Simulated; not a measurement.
**PbO2 (model structure) sheet: optical absorption**

A sheet has no bulk dielectric constant, so the results for PbO2 (model structure) are given per area. The cell was made here by substitution or stacking, whether or not such a phase is known.

Method: DFT, PBE, plane-wave PAW, default files, scalar-relativistic, independent-particle optical response without local fields.

### Step 1. The structure

The cell holds 3 atoms: 1 Pb and 2 O. Its edges and angles: a = 3.309 Å, b = 3.309 Å, c = 27.956 Å, α = 90.0°, β = 90.0°, γ = 60.0°. All Sn replaced by Pb in a single layer of SnO2. Vacuum lies along c. The height across the vacuum is the one that the program set for its solve, not the one typed.

### Step 2. Relaxation

Spectra hang on bond lengths, so the cell is first brought to its minimum.

This step: DFT, PBE, plane-wave PAW, default files, scalar-relativistic, relaxation.

File input.yaml:

```yaml
crystal:
  lattice:
    - [3.30937203, 0.0, 0.0]
    - [1.65468602, 2.86600025, 0.0]
    - [0.0, 0.0, 18.03074667]
  atoms:
    - { symbol: Pb, position: [0.33333333, 0.33333333, 0.5] }
    - { symbol: O, position: [0.0, 0.0, 0.44237743] }
    - { symbol: O, position: [0.66666667, 0.66666667, 0.55762257] }
  periodic: [true, true, false]
kpoints:
  mp_grid: { grid: [8, 8, 1] }
scf:
  occupations: { method: fermi_dirac, width: 0.05 }
hamiltonian:
  xc: pbe
  pseudopotentials: { kind: paw }
output:
  forces: true
  stress: true
relax:
  f_tol: 0.02
  max_steps: 50
  cell: {}
```

Command:

```console
dft run input.yaml --threads 4 --pin off --max-ram 8192MiB --backend cpu --events-out ev --progress --plain --runs-dir out
```

Numbers of over 12 decimals in the logs are rounded to 6 here.

Log:

```text
Warning: crystal.periodic: the lattice vector that does not repeat stood 0.000° off the slab's normal, 18.031 Å along it as the deck builds it. The run solves the slab on a vector along the normal, 27.956 Å long, with every atom where it was (on the deck's vector they left 15.95 Å outside them, and the widest stretch free of ions among them is 1.04 Å). A fractional position that the run reports is one of the run's ce [...]
crystal.periodic: the lattice vector that does not repeat stood 0.000° off the slab's normal, 18.031 Å along it as the deck builds it. The run solves the slab on a vector along the normal, 27.956 Å long, with every atom where it was (on the deck's vector they left 15.95 Å outside them, and the widest stretch free of ions among them is 1.04 Å). A fractional position that the run reports is one of the run's cell, which [...]
Engine: dft, x86_64-unknown-linux-gnu
Pseudopotentials: kind: paw
Pseudopotential: Pb, paw, valence charge 14, recommended cutoff 420 eV (normal), Pb.paw
Pseudopotential: O, paw, valence charge 6, recommended cutoff 420 eV (normal), O.paw
Functional definition: PBE
  parameter kappa = 0.804
  parameter beta = 0.066725
  exchange = pbe_x(kappa = kappa, mu = beta*pi^2/3)
  correlation = pbe_c(beta = beta)
Crystal: 3 atoms, lattice volume = 265.152 Å³
Basis set: ecut = 420 eV, 5253 PW (Γ), exchange–correlation on 48×48×384 points (8 copies of the dense FFT grid, shifted against one another)
Bands: 17, of which v1, the nominal top of the filled ones, is band 13 counted from 1 (12 counted from 0)
Symmetry: 12 space group operations
Space group: P-3m1 (ITA 164), of the structure as read, at distance tolerance 6.4e-5 Å
k-points: 10 of 64
Non-local potential: Pb, projectors of the file, l = 0: 2, l = 1: 2, l = 2: 2, l = 3: 2
Non-local potential: O, projectors of the file, l = 0: 2, l = 1: 2, l = 2: 1
PAW form: soft (Blöchl's): semilocal exchange-correlation on the pseudo side does not see the compensation charge
PAW one-centre angular grid: Pb, 590 points (default); XC on 64 Gauss nodes
PAW one-centre angular grid: O, 110 points (default); XC on 64 Gauss nodes
Initial density: superposition of atomic densities (neutral atoms: chi_scale 0, normalization atom), corrected by the library's trained network
Initial wavefunctions: pseudopotential atomic-orbital guess
Functional: x = pbe(κ = 0.804, μ = 0.219515), c = pbe(β = 0.066725)
SCF iter   1: F=—  HF=-13038.299726 eV  |F-HF|=—  |Δ(HF+E_count)|=         —  Δρ=1.39e-3  dr2=4.36e-3  ethr=1.77e-3  ⟨swp⟩=13.0  Hψ=1670  notcnv=0
preconditioner: auto → none  [insulator: Δε(μ)=1.675 eV  Ē_g=16.777 eV  σ=0.050 eV  W_gap=1.00  n_scr=16 (ndim 8)  ℏωp=11.6 eV  f_vac=0.816  D(μ)=0.00/eV (n_scr^D=0)  ε∞_Penn≈1.5]
SCF iter   2: F=—  HF=-13038.300128 eV  |F-HF|=—  |Δ(HF+E_count)|=   4.02e-4  Δρ=8.38e-4  dr2=1.09e-3  ethr=1.68e-5  ⟨swp⟩=3.8  Hψ=587  notcnv=0
SCF iter   3: F=—  HF=-13038.300283 eV  |F-HF|=—  |Δ(HF+E_count)|=   1.56e-4  Δρ=3.53e-4  dr2=1.85e-4  ethr=4.20e-6  ⟨swp⟩=4.0  Hψ=416  notcnv=0
SCF iter   4: F=—  HF=-13038.300458 eV  |F-HF|=—  |Δ(HF+E_count)|=   1.74e-4  Δρ=1.52e-4  dr2=3.91e-5  ethr=7.13e-7  ⟨swp⟩=3.0  Hψ=364  notcnv=0
SCF iter   5: F=—  HF=-13038.300499 eV  |F-HF|=—  |Δ(HF+E_count)|=   4.15e-5  Δρ=3.81e-5  dr2=2.74e-6  ethr=1.51e-7  ⟨swp⟩=3.4  Hψ=374  notcnv=0
SCF iter   6: F=-13038.300509 eV  HF=-13038.300508 eV  |F-HF|=2.69e-7  |Δ(HF+E_count)|=   9.25e-6  Δρ=3.50e-6  dr2=3.53e-8  ethr=3.85e-10  ⟨swp⟩=7.4  Hψ=1262  notcnv=0
SCF 1 converged in 6 iterations: F = -13038.300509 eV  dr2 = 3.53e-8
  greatest PAW one-centre occupation: 0.988 electrons in one spin orbital (limit 2), on the Pb atom at site 0 (counted from 0), in its partial waves of l = 2
relax step   1: F+E_penalty+E_count = -13038.30050862 eV  Δ(F+E_penalty+E_count) = +0.000e0 eV  max|allowed force component| = 8.318e-1 eV/Å  Δτ_max = 0.0000 Å  P = +6.692 N/m  Ω = 265.152 Å³  fix = [c, alpha, beta]  reactions: c +0.000 N/m  (6 SCF iters, dr2 threshold 1.00e-7 eV, accepted)
Crystal: 3 atoms, lattice volume = 279.366 Å³
Basis set: ecut = 420 eV, 5469 PW (Γ), exchange–correlation on 48×48×384 points (8 copies of the dense FFT grid, shifted against one another)
Initial density: handed on by an earlier stage of this run
Initial wavefunctions: those handed on with the density
iter 1 solved again at ethr=3.38e-4 eV; its pass at ethr=3.10e-3 eV (dr2=8.80e-2 eV) is discarded
SCF iter   1: F=—  HF=-13038.448162 eV  |F-HF|=—  |Δ(HF+E_count)|=         —  Δρ=6.27e-3  dr2=9.14e-2  ethr=3.38e-4  ⟨swp⟩=2.5  Hψ=1575  notcnv=0
preconditioner: auto → none  [insulator: Δε(μ)=1.277 eV  Ē_g=16.232 eV  σ=0.050 eV  W_gap=1.00  n_scr=16 (ndim 8)  ℏωp=11.3 eV  f_vac=0.816  D(μ)=0.00/eV (n_scr^D=0)  ε∞_Penn≈1.5]
SCF iter   2: F=—  HF=-13038.431888 eV  |F-HF|=—  |Δ(HF+E_count)|=   1.63e-2  Δρ=3.76e-3  dr2=3.02e-2  ethr=3.38e-4  ⟨swp⟩=3.3  Hψ=384  notcnv=0
SCF iter   3: F=—  HF=-13038.423747 eV  |F-HF|=—  |Δ(HF+E_count)|=   8.14e-3  Δρ=8.38e-4  dr2=8.61e-4  ethr=1.16e-4  ⟨swp⟩=3.3  Hψ=456  notcnv=0
SCF iter   4: F=—  HF=-13038.423834 eV  |F-HF|=—  |Δ(HF+E_count)|=   8.75e-5  Δρ=2.19e-4  dr2=4.40e-5  ethr=3.31e-6  ⟨swp⟩=3.5  Hψ=393  notcnv=0
SCF iter   5: F=—  HF=-13038.423879 eV  |F-HF|=—  |Δ(HF+E_count)|=   4.51e-5  Δρ=3.56e-5  dr2=1.67e-6  ethr=1.69e-7  ⟨swp⟩=3.1  Hψ=344  notcnv=0
SCF iter   6: F=-13038.423880 eV  HF=-13038.423880 eV  |F-HF|=6.34e-8  |Δ(HF+E_count)|=   8.56e-7  Δρ=6.70e-6  dr2=5.12e-8  ethr=1.15e-9  ⟨swp⟩=7.9  Hψ=949  notcnv=0
SCF 2 converged in 6 iterations: F = -13038.423880 eV  dr2 = 5.12e-8
  greatest PAW one-centre occupation: 0.987 electrons in one spin orbital (limit 2), on the Pb atom at site 0 (counted from 0), in its partial waves of l = 2
relax step   2: F+E_penalty+E_count = -13038.42388022 eV  Δ(F+E_penalty+E_count) = -1.234e-1 eV  max|allowed force component| = 3.463e-2 eV/Å  Δτ_max = 0.0271 Å  P = +0.504 N/m  Ω = 279.366 Å³  energy of the carried Pulay correction = -7.472e-3 eV  fix = [c, alpha, beta]  reactions: c +0.000 N/m  (6 SCF iters, dr2 threshold 3.00e-7 eV, accepted)
Crystal: 3 atoms, lattice volume = 281.206 Å³
Basis set: ecut = 420 eV, 5493 PW (Γ), exchange–correlation on 48×48×384 points (8 copies of the dense FFT grid, shifted against one another)
iter 1 solved again at ethr=2.10e-6 eV; its pass at ethr=3.10e-3 eV (dr2=5.46e-4 eV) is discarded
SCF iter   1: F=—  HF=-13038.423950 eV  |F-HF|=—  |Δ(HF+E_count)|=         —  Δρ=4.32e-4  dr2=5.59e-4  ethr=2.10e-6  ⟨swp⟩=4.0  Hψ=1452  notcnv=0
preconditioner: auto → none  [insulator: Δε(μ)=1.298 eV  Ē_g=16.264 eV  σ=0.050 eV  W_gap=1.00  n_scr=16 (ndim 8)  ℏωp=11.3 eV  f_vac=0.815  D(μ)=0.00/eV (n_scr^D=0)  ε∞_Penn≈1.5]
SCF iter   2: F=—  HF=-13038.423850 eV  |F-HF|=—  |Δ(HF+E_count)|=   9.96e-5  Δρ=3.03e-4  dr2=1.68e-4  ethr=2.10e-6  ⟨swp⟩=3.1  Hψ=327  notcnv=0
SCF iter   3: F=—  HF=-13038.423819 eV  |F-HF|=—  |Δ(HF+E_count)|=   3.15e-5  Δρ=8.72e-5  dr2=1.29e-5  ethr=6.46e-7  ⟨swp⟩=3.5  Hψ=344  notcnv=0
SCF iter   4: F=—  HF=-13038.423818 eV  |F-HF|=—  |Δ(HF+E_count)|=   4.65e-7  Δρ=2.62e-5  dr2=7.36e-7  ethr=4.98e-8  ⟨swp⟩=3.3  Hψ=367  notcnv=0
SCF iter   5: F=-13038.423819 eV  HF=-13038.423819 eV  |F-HF|=9.79e-9  |Δ(HF+E_count)|=   3.48e-7  Δρ=3.08e-6  dr2=1.68e-8  ethr=1.15e-9  ⟨swp⟩=7.3  Hψ=849  notcnv=0
SCF 3 converged in 5 iterations: F = -13038.423819 eV  dr2 = 1.68e-8
relax step   3: F+E_penalty+E_count = -13038.42381858 eV  Δ(F+E_penalty+E_count) = +6.164e-5 eV  max|allowed force component| = 2.278e-2 eV/Å  Δτ_max = 0.0041 Å  P = +0.040 N/m  Ω = 281.206 Å³  energy of the carried Pulay correction = -8.411e-3 eV  fix = [c, alpha, beta]  reactions: c +0.000 N/m  (5 SCF iters, dr2 threshold 3.00e-7 eV, accepted)
[...]
relax step   4: F+E_penalty+E_count = -13038.42391740 eV  Δ(F+E_penalty+E_count) = -9.882e-5 eV  max|allowed force component| = 2.817e-3 eV/Å  Δτ_max = 0.0029 Å  P = -0.005 N/m  Ω = 281.117 Å³  energy of the carried Pulay correction = -8.366e-3 eV  fix = [c, alpha, beta]  reactions: c -0.000 N/m  (5 SCF iters, dr2 threshold 3.24e-8 eV, accepted)
[...]
relax step   5: F+E_penalty+E_count = -13038.43617270 eV  Δ(F+E_penalty+E_count) = -1.226e-2 eV  max|allowed force component| = 1.736e-3 eV/Å  Δτ_max = 0.0000 Å  P = +0.225 N/m  Ω = 281.117 Å³  fix = [c, alpha, beta]  reactions: c +0.000 N/m  stress off target by 2.25e-1 N/m on what of the cell is left free  SCF on the basis re-selected at this cell (its energy is not comparable with the rows above)  (7 SCF iters)
[...]
relax step   6: F+E_penalty+E_count = -13038.43595979 eV  Δ(F+E_penalty+E_count) = +2.129e-4 eV  max|allowed force component| = 3.804e-4 eV/Å  Δτ_max = 0.0028 Å  P = +0.023 N/m  Ω = 282.062 Å³  energy of the carried Pulay correction = -4.802e-4 eV  fix = [c, alpha, beta]  reactions: c +0.000 N/m  (5 SCF iters, dr2 threshold 8.66e-8 eV, accepted)
iter 1 solved again at ethr=5.26e-8 eV; its pass at ethr=3.10e-3 eV (dr2=1.37e-5 eV) is discarded
SCF iter   1: F=—  HF=-13038.436217 eV  |F-HF|=—  |Δ(HF+E_count)|=         —  Δρ=2.04e-5  dr2=7.54e-8  ethr=5.26e-8  ⟨swp⟩=7.3  Hψ=2530  notcnv=0
preconditioner: auto → none  [insulator: Δε(μ)=1.287 eV  Ē_g=16.233 eV  σ=0.050 eV  W_gap=1.00  n_scr=16 (ndim 8)  ℏωp=11.3 eV  f_vac=0.815  D(μ)=0.00/eV (n_scr^D=0)  ε∞_Penn≈1.5]
SCF iter   2: F=—  HF=-13038.436353 eV  |F-HF|=—  |Δ(HF+E_count)|=   1.35e-4  Δρ=9.97e-6  dr2=1.79e-8  ethr=2.90e-10  ⟨swp⟩=4.1  Hψ=453  notcnv=0
SCF iter   3: F=—  HF=-13038.436419 eV  |F-HF|=—  |Δ(HF+E_count)|=   6.65e-5  Δρ=2.69e-6  dr2=1.23e-8  ethr=6.88e-11  ⟨swp⟩=4.2  Hψ=432  notcnv=0
SCF iter   4: F=—  HF=-13038.436423 eV  |F-HF|=—  |Δ(HF+E_count)|=   4.37e-6  Δρ=6.37e-7  dr2=2.29e-10  ethr=4.72e-11  ⟨swp⟩=3.8  Hψ=365  notcnv=0
SCF iter   5: F=-13038.436425 eV  HF=-13038.436425 eV  |F-HF|=1.36e-7  |Δ(HF+E_count)|=   1.10e-6  Δρ=1.18e-7  dr2=8.74e-12  ethr=1.00e-12  ⟨swp⟩=8.8  Hψ=1439  notcnv=0
SCF 7 converged in 5 iterations: F = -13038.436425 eV  dr2 = 8.74e-12
relax step   7: F+E_penalty+E_count = -13038.43642467 eV  Δ(F+E_penalty+E_count) = -4.649e-4 eV  max|allowed force component| = 4.061e-4 eV/Å  Δτ_max = 0.0000 Å  P = +0.027 N/m  Ω = 282.062 Å³  fix = [c, alpha, beta]  reactions: c +0.000 N/m  stress off target by 2.67e-2 N/m on what of the cell is left free  SCF on the basis re-selected at this cell (its energy is not comparable with the rows above)  (5 SCF iters)
basis re-selected at this cell: Δ(F+E_penalty+E_count) = -4.649e-4 eV, ΔP = +0.003 N/m vs the last step (what re-selecting the basis moved, of the pressure what is left beyond the Pulay correction that the steps carried, after the strain that the cell walked since its last selection, with what the two solves' SCF thresholds leave and, on support functions, any second-order correction that the steps lacked; it is no m [...]
SCF converged after 5 iterations
Free energy (F): -13038.436425 eV
Harris-Foulkes:  -13038.436425 eV  (|F-HF|=1.36e-7)
Internal energy: -13038.436424 eV  (E = F + TS)
E sigma→0 (E₀):  -13038.436424 eV
Entropy (-TS):   -0.000001 eV (-0.000 meV/atom)
Fermi energy:    -7.365869 eV
--- Per-component energies (eV) ---
  E_band       = -449.364791
  E_kinetic    = 637.328771
  E_local      = -37910.550909  (includes V_loc(G=0)·N_el)
  E_nonlocal   = 451.105858
  E_hartree    = 18554.762249
  E_xc         = -363.148171
  E_vxc        = -314.665937  (∫ρ·V_xc dr)
  E_paw        = -10731.708133  (= ΣΔE_a)
  E_vpaw       = -422.111597  (= ΣTr[D̂ρ^β])
  E_aug_tail   = 0.004720  (compensation charges beyond the density's cutoff)
  E_ewald      = 16323.769191
  E_smearing   = -0.000001  (= −TS)
  E_closure    = 0.000000  (closes the sum)
  Σ components = -13038.436425   (vs F -13038.436425, Δ=0.00e0)
--- Forces (eV/Å), atoms counted from 1 ---
  atom   1  Pb     0.00000000     0.00000000     0.00000000
  atom   2  O      0.00000000     0.00000000     0.00040608
  atom   3  O     -0.00000000    -0.00000000    -0.00040608
  max |Σ_I F_I| component: 4.63e-18 eV/Å
--- 2D stress c σ (N/m, compression-positive) ---
        0.026663       0.000000       0.000000
        0.000000       0.026663       0.000000
        0.000000       0.000000       0.000000
  P = ½ c Tr σ = 0.0267 N/m
--- Relaxed structure (5 steps of the walk, 5 accepted, 2 SCFs on fresh bases) ---
  F+E_penalty+E_count = -13038.43642467 eV   max|allowed force component| = 4.061e-4 eV/Å   (the final SCF, on the basis selected at the relaxed cell)
  cell:  # Å, volume = 282.0619 Å³
    - [3.413265, -2.9773769869133937e-9, 0]
    - [1.706633, 2.955974, 0]
    - [0, 0, 27.955912]
  atoms:
    - { symbol: Pb, position: [0.333333, 0.333333, 0.322485] }
    - { symbol: O, position: [0, 0, 0.284500] }
    - { symbol: O, position: [0.666667, 0.666667, 0.360471] }
```

Run time: 6.5 s. Hardware: 4 threads of Intel Xeon Platinum 8375C at 2.90GHz (Ice Lake), shared host; peak memory 0.59 GiB; 19 s of CPU time.

With the open boundary the program solves in a cell lengthened to 28.0 Å along the normal; volumes below are of that cell.

Relaxation path:

| step | energy less that of the first step (eV) | largest force component (eV/Å) | volume (Å³) |
| --- | --- | --- | --- |
| 1 | 0.0000 | 0.8318 | 265.15 |
| 2 | -0.1234 | 0.0346 | 279.37 |
| 3 | -0.1233 | 0.0228 | 281.21 |
| 4 | -0.1234 | 0.0028 | 281.12 |
| 5* | -0.1357 | 0.0017 | 281.12 |
| 6 | -0.1355 | 0.0004 | 282.06 |
| 7* | -0.1359 | 0.0004 | 282.06 |

Relaxation steps marked * repeat the geometry before them on a plane-wave basis chosen anew for their cell, so energy and pressure can jump there.

The run keeps the 12 symmetry operations that it works with, so distortions that break them were not tested.

| cell as run | before | after | change |
| --- | --- | --- | --- |
| a (Å) | 3.309 | 3.413 | +3.1 % |
| b (Å) | 3.309 | 3.413 | +3.1 % |

The atoms that moved most (Å, along periodic axes as changes of fractional coordinates times the final cell, across vacuum about the mean position):

| atom | dx | dy | dz | length |
| --- | --- | --- | --- | --- |
| O3 | 0.000 | 0.000 | 0.023 | 0.023 |
| O2 | 0.000 | 0.000 | -0.023 | 0.023 |

Final coordinates:

```cif
data_structure
_symmetry_space_group_name_H-M 'P 1'
_symmetry_Int_Tables_number 1
_cell_length_a 3.4133
_cell_length_b 3.4133
_cell_length_c 27.9559
_cell_angle_alpha 90.000
_cell_angle_beta 90.000
_cell_angle_gamma 60.000
_cell_volume 282.06
loop_
_atom_site_label
_atom_site_type_symbol
_atom_site_fract_x
_atom_site_fract_y
_atom_site_fract_z
_atom_site_occupancy
Pb1 Pb 0.33333 0.33333 0.32249 1
O2 O 0.00000 0.00000 0.28450 1
O3 O 0.66667 0.66667 0.36047 1
```

The relaxation ends with a largest force component of 4.1e-4 eV/Å.

(Part 1 of 3 ends here.)

[Logs are printed without paths, hosts, clocks, repeated set-up lines and the standing remarks that a program may print on its own settings, such as how far it seeks lower states.]

[Hosts, paths, dates, database ids (printed as entryN), source tags and the programs' standing remarks are cut or masked in the printed files.]
